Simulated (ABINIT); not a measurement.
## RbBr (Pm-3m): G0W0 with ABINIT, start to end

Aim: the G0W0 gap of RbBr (Pm-3m) on LDA, step by step.

Main program and level: ABINIT 10.8.3; LDA and many-body steps on it, plane waves.

## Step 1: Starting point

The structure is cubic, space group Pm-3m (No. 221). Conventional cell: a = 4.126 Å, b = 4.126 Å, c = 4.126 Å, α = 90.00°, β = 90.00°, γ = 90.00°. Rb has 8 Br at 3.57 Å nearest. Nearest to Br lie 8 Rb at 3.57 Å. Farther neighbours and most contacts between anions are not listed.

Coordinates:

```cif
data_structure
_symmetry_space_group_name_H-M 'P 1'
_symmetry_Int_Tables_number 1
_cell_length_a 4.1261
_cell_length_b 4.1261
_cell_length_c 4.1261
_cell_angle_alpha 90.000
_cell_angle_beta 90.000
_cell_angle_gamma 90.000
_cell_volume 70.24
loop_
_atom_site_label
_atom_site_type_symbol
_atom_site_fract_x
_atom_site_fract_y
_atom_site_fract_z
_atom_site_occupancy
Rb1 Rb 0.00000 0.00000 0.00000 1
Br2 Br 0.50000 0.50000 0.50000 1
```

The cell and positions are those that the Materials Project relaxed with its own functionals (PBE, PBE+U or r2SCAN), kept fixed. This is not the form that RbBr usually takes at ambient conditions.

## Step 2: Ground state

This step: ABINIT 10.8.3; DFT, LDA, plane waves, norm-conserving pseudopotentials.

The ground-state density comes first.

The input, run.abi:

```
acell 3*1.0 Angstrom
rprim 
  4.126077300000 0.000000000000 0.000000000000
  0.000000000000 4.126077300000 0.000000000000
  0.000000000000 0.000000000000 4.126077300000
ntypat 2
znucl 37 35
natom 2
typat 1 2
xred 
  0.000000000000 0.000000000000 0.000000000000
  0.500000000000 0.500000000000 0.500000000000
pp_dirpath "pseudos"
pseudos "Rb.upf, Br.upf"
ecut 18
ngkpt 6 6 6
nshiftk 1
shiftk 0 0 0
kptopt 1
chksymbreak 0
nband 13
occopt 1
tolvrs 1e-10
nstep 60
prtwf 0
optforces 0
optstress 0
indata_prefix "in"
outdata_prefix "out"
tmpdata_prefix "tmp"
```

Command:

```sh
OMP_NUM_THREADS=1 mpirun -n 4 abinit run.abi > log
```

Numbers of over 12 decimals in the logs are rounded to 6 here.

The log of the run:

```text
.Version 10.8.3 of ABINIT. v10.8.2 released Aug 2026.

 Symmetries : space group Pm -3 m (#221); Bravais cP (primitive cubic)
================================================================================
 Values of the parameters that define the memory need of the present run
     intxc =       0    ionmov =       0      iscf =       7    lmnmax =       6
     lnmax =       6     mgfft =      30  mpssoang =       3    mqgrid =    3001
     natom =       2  nloc_mem =       1    nspden =       1   nspinor =       1
    nsppol =       1      nsym =      48    n1xccc =    2501    ntypat =       2
    occopt =       1   xclevel =       1
-    mband =          13        mffmem =           1         mkmem =           5
       mpw =        1755          nfft =       27000          nkpt =          20
================================================================================
  Rough estimation (10% accuracy) of disk space for files :
================================================================================

--------------------------------------------------------------------------------
------------- Echo of variables that govern the present computation ------------
--------------------------------------------------------------------------------
 -outvars: echo values of preprocessed input variables --------
            acell      1.8897261259E+00  1.8897261259E+00  1.8897261259E+00 Bohr

      chksymbreak           0
             ecut      1.80000000E+01 Hartree
-          fftalg         312

              ixc       -1012
              kpt      0.00000000E+00  0.00000000E+00  0.00000000E+00
                       1.66666667E-01  0.00000000E+00  0.00000000E+00
                       3.33333333E-01  0.00000000E+00  0.00000000E+00
                       5.00000000E-01  0.00000000E+00  0.00000000E+00
                       1.66666667E-01  1.66666667E-01  0.00000000E+00
                       3.33333333E-01  1.66666667E-01  0.00000000E+00
                       5.00000000E-01  1.66666667E-01  0.00000000E+00
                       3.33333333E-01  3.33333333E-01  0.00000000E+00
                       5.00000000E-01  3.33333333E-01  0.00000000E+00
   [... 9 further rows ...]
                       5.00000000E-01  5.00000000E-01  3.33333333E-01
                       5.00000000E-01  5.00000000E-01  5.00000000E-01
         kptrlatt        6    0    0      0    6    0      0    0    6
          kptrlen      4.67829364E+01
P           mkmem           5
            natom           2
            nband          13
            ngfft          30      30      30
             nkpt          20
            nstep          60
             nsym          48
           ntypat           2
              occ      2.000000  2.000000  2.000000  2.000000  2.000000  2.000000
                       2.000000  2.000000  0.000000  0.000000  0.000000  0.000000
                       0.000000
        optforces           0
        optstress           0
            prtwf           0
            rprim      4.1260773000E+00  0.0000000000E+00  0.0000000000E+00
[...]
spgroup         221

           tolvrs      1.00000000E-10

             xred      0.0000000000E+00  0.0000000000E+00  0.0000000000E+00
[...]
znucl       37.00000   35.00000

================================================================================

 chkinp: Checking input parameters for consistency.

================================================================================
== DATASET  1 ==================================================================
-   mpi_nproc: 4, omp_nthreads: 1 (-1 if OMP is not activated)

--- !DatasetInfo
iteration_state: {dtset: 1, }
dimensions: {natom: 2, nkpt: 20, mband: 13, nsppol: 1, nspinor: 1, nspden: 1, mpw: 1755, }
cutoff_energies: {ecut:  18.0, pawecutdg:  -1.0, }
electrons: {nelect:   1.60000000E+01, charge:   0.00000000E+00, occopt:   1.00000000E+00, tsmear:   1.00000000E-02, }

 Real(R)+Recip(G) space primitive vectors, cartesian coordinates (Bohr,Bohr^-1):
 R(1)=  7.7971561  0.0000000  0.0000000  G(1)=  0.1282519  0.0000000  0.0000000
 R(2)=  0.0000000  7.7971561  0.0000000  G(2)=  0.0000000  0.1282519  0.0000000
 R(3)=  0.0000000  0.0000000  7.7971561  G(3)=  0.0000000  0.0000000  0.1282519
 Unit cell volume ucvol=  4.7403312E+02 bohr^3
 Angles (23,13,12)=  9.00000000E+01  9.00000000E+01  9.00000000E+01 degrees

 getcut: wavevector=  0.0000  0.0000  0.0000  ngfft=  30  30  30
         ecut(hartree)=     18.000   => boxcut(ratio)=   2.01458

--- Pseudopotential description ------------------------------------------------
- Rb Generated using ONCVPSP code by D. R. Hamann
- 37.00000   9.00000  180309                  znucl, zion, pspdat
12 -1012 2 -1 2226                            pspcod,pspxc,lmax,lloc,mmax
     nproj     2     2     2
  pspatm : epsatm=   34.43095479
         --- l  ekb(1:nproj) -->
[...]
pspatm: atomic psp has been read  and splines computed

- Br Generated using ONCVPSP code by D. R. Hamann
- 35.00000   7.00000  180309                  znucl, zion, pspdat
12 -1012 2 -1 1084                            pspcod,pspxc,lmax,lloc,mmax
     nproj     2     2     2
  pspatm : epsatm=   10.24179696
         --- l  ekb(1:nproj) -->
[...]
2    2.423121    0.400160
 pspatm: atomic psp has been read  and splines computed

   7.14764028E+02                                ecore*ucvol(ha*bohr**3)
--------------------------------------------------------------------------------

_setup2: Arith. and geom. avg. npw (full set) are    1728.764    1728.734

================================================================================

--- !BeginCycle
iteration_state: {dtset: 1, }
solver: {iscf: 7, nstep: 60, nline: 4, wfoptalg: 0, }
tolerances: {tolvrs: 1.00E-10, }

     iter   Etot(hartree)      deltaE(h)  residm     vres2
 ETOT  1  -43.000826602165    -4.300E+01 4.606E-02 3.148E+01
 ETOT  2  -43.016388675466    -1.556E-02 9.490E-03 6.077E-01
 ETOT  3  -43.016577106660    -1.884E-04 2.394E-03 2.593E-01
 ETOT  4  -43.016624813757    -4.771E-05 1.603E-03 2.471E-03
 ETOT  5  -43.016625107986    -2.942E-07 9.042E-04 1.946E-05
 ETOT  6  -43.016625113833    -5.846E-09 4.504E-04 8.370E-07
 ETOT  7  -43.016625113956    -1.228E-10 6.626E-04 7.684E-09
 ETOT  8  -43.016625113956    -5.187E-13 2.783E-04 1.821E-10
 ETOT  9  -43.016625113957    -5.045E-13 3.627E-04 1.343E-12

 At SCF step    9       vres2   =  1.34E-12 < tolvrs=  1.00E-10 =>converged.

--- !ResultsGS
iteration_state: {dtset: 1, }
comment   : Summary of ground state results
lattice_vectors:
- [  7.7971561,   0.0000000,   0.0000000, ]
- [  0.0000000,   7.7971561,   0.0000000, ]
- [  0.0000000,   0.0000000,   7.7971561, ]
lattice_lengths: [   7.79716,    7.79716,    7.79716, ]
lattice_angles: [ 90.000,  90.000,  90.000, ] # degrees, (23, 13, 12)
lattice_volume:   4.7403312E+02
convergence: {deltae: -5.045E-13, res2:  1.343E-12, residm:  3.627E-04, diffor:  0.000E+00, }
etotal    :  -4.30166251E+01
entropy   :   0.00000000E+00
fermie    :  -2.27857839E-03
cartesian_stress_tensor: null
pressure_GPa: null
xred      :
- [  0.0000E+00,   0.0000E+00,   0.0000E+00, Rb]
- [  5.0000E-01,   5.0000E-01,   5.0000E-01, Br]
cartesian_forces: null
force_length_stats: {min: null, max: null, mean: null, }

 Integrated electronic density in atomic spheres:
 ------------------------------------------------
 Atom  Sphere_radius  Integrated_density
    1        2.00000          6.03464339
    2        2.00000          4.25949508
================================================================================

 ----iterations are completed or convergence reached----

 Mean square residual over all n,k,spin=   52.335E-07; max=  36.265E-05
 reduced coordinates (array xred) for    2 atoms
       0.000000000000      0.000000000000      0.000000000000
       0.500000000000      0.500000000000      0.500000000000
 rms dE/dt=  0.0000E+00; max dE/dt=  0.0000E+00; dE/dt below (all hartree)
    1       0.000000000000      0.000000000000      0.000000000000
    2       0.000000000000      0.000000000000      0.000000000000

 cartesian coordinates (angstrom) at end:
    1      0.000000     0.000000     0.000000
    2      2.063039     2.063039     2.063039
 length scales=  1.889726125908  1.889726125908  1.889726125908 bohr
              =  1.000000000000  1.000000000000  1.000000000000 angstroms
 prteigrs : about to open file out_EIG
 Fermi (or HOMO) energy (hartree) =  -0.00228   Average Vxc (hartree)=  -0.31587
 Eigenvalues (hartree) for nkpt=  20  k points:
 kpt#   1, nband= 13, wtk=  0.00463, kpt=  0.0000  0.0000  0.0000 (reduced coord)
  -0.92222   -0.46889   -0.33326   -0.33326   -0.33326   -0.00811   -0.00811   -0.00811
   0.13270    0.19317    0.19317    0.35873    0.35873
 prteigrs : prtvol=0 or 1, do not print more k-points.

--- !EnergyTerms
iteration_state     : {dtset: 1, }
comment             : Components of total free energy in Hartree
kinetic             :  1.16602169788185E+01
hartree             :  6.12902229057368E+00
xc                  : -1.22222242491297E+01
Ewald energy        : -3.01323072321260E+01
psp_core            :  1.50783564460506E+00
local_psp           : -2.10652172677497E+01
non_local_psp       :  1.10604872105150E+00
total_energy        : -4.30166251139567E+01
total_energy_eV     : -1.17054200097444E+03
band_energy         : -4.98226988850053E+00

== END DATASET(S) ==============================================================
================================================================================

 -outvars: echo values of variables after computation  --------
           etotal     -4.3016625114E+01
            nband          13
             nkpt          20
          spgroup         221
 [... the other variables as echoed above ...]

 Calculation completed.
```

Run time: 5.4 s. Hardware: 4 MPI ranks of Arm Neoverse V1, shared host; peak memory 0.24 GiB; 21 s of CPU time.

This step gave:

| Quantity | Value |
| --- | --- |
| total energy | -1170.5420 eV |
| gap | 3.673 eV |
| k of the valence top | 0.5, 0.5, 0 |
| k of the conduction bottom | 0, 0, 0 |
| least direct gap | 3.832 eV |

The gap is indirect, with the least direct gap 0.16 eV higher.

(Continued in part 2 of 3.)

[Paths, hosts, dates, memory and timing lines, banners, echoed tables and standing remarks are left out of the program output.]

[Logs are printed without paths, hosts, clocks, repeated set-up lines and the standing remarks that a program may print on its own settings, such as how far it seeks lower states.]

[Runs of the session that timed out or met a known fault of the program may be left out.]

[Hosts, paths, dates, database ids (printed as entryN), source tags and the programs' standing remarks are cut or masked in the printed files.]

[G0W0 gaps are taken among the corrected bands and points alone; a level outside them can change the order at an edge.]

[Where the unnamed code stands beside ABINIT at settings called matched, ABINIT's density can come from a denser mesh and the files from another edition; pairs whose starting gaps differed by over 0.03 eV were left out, so agreement reads better than it is.]
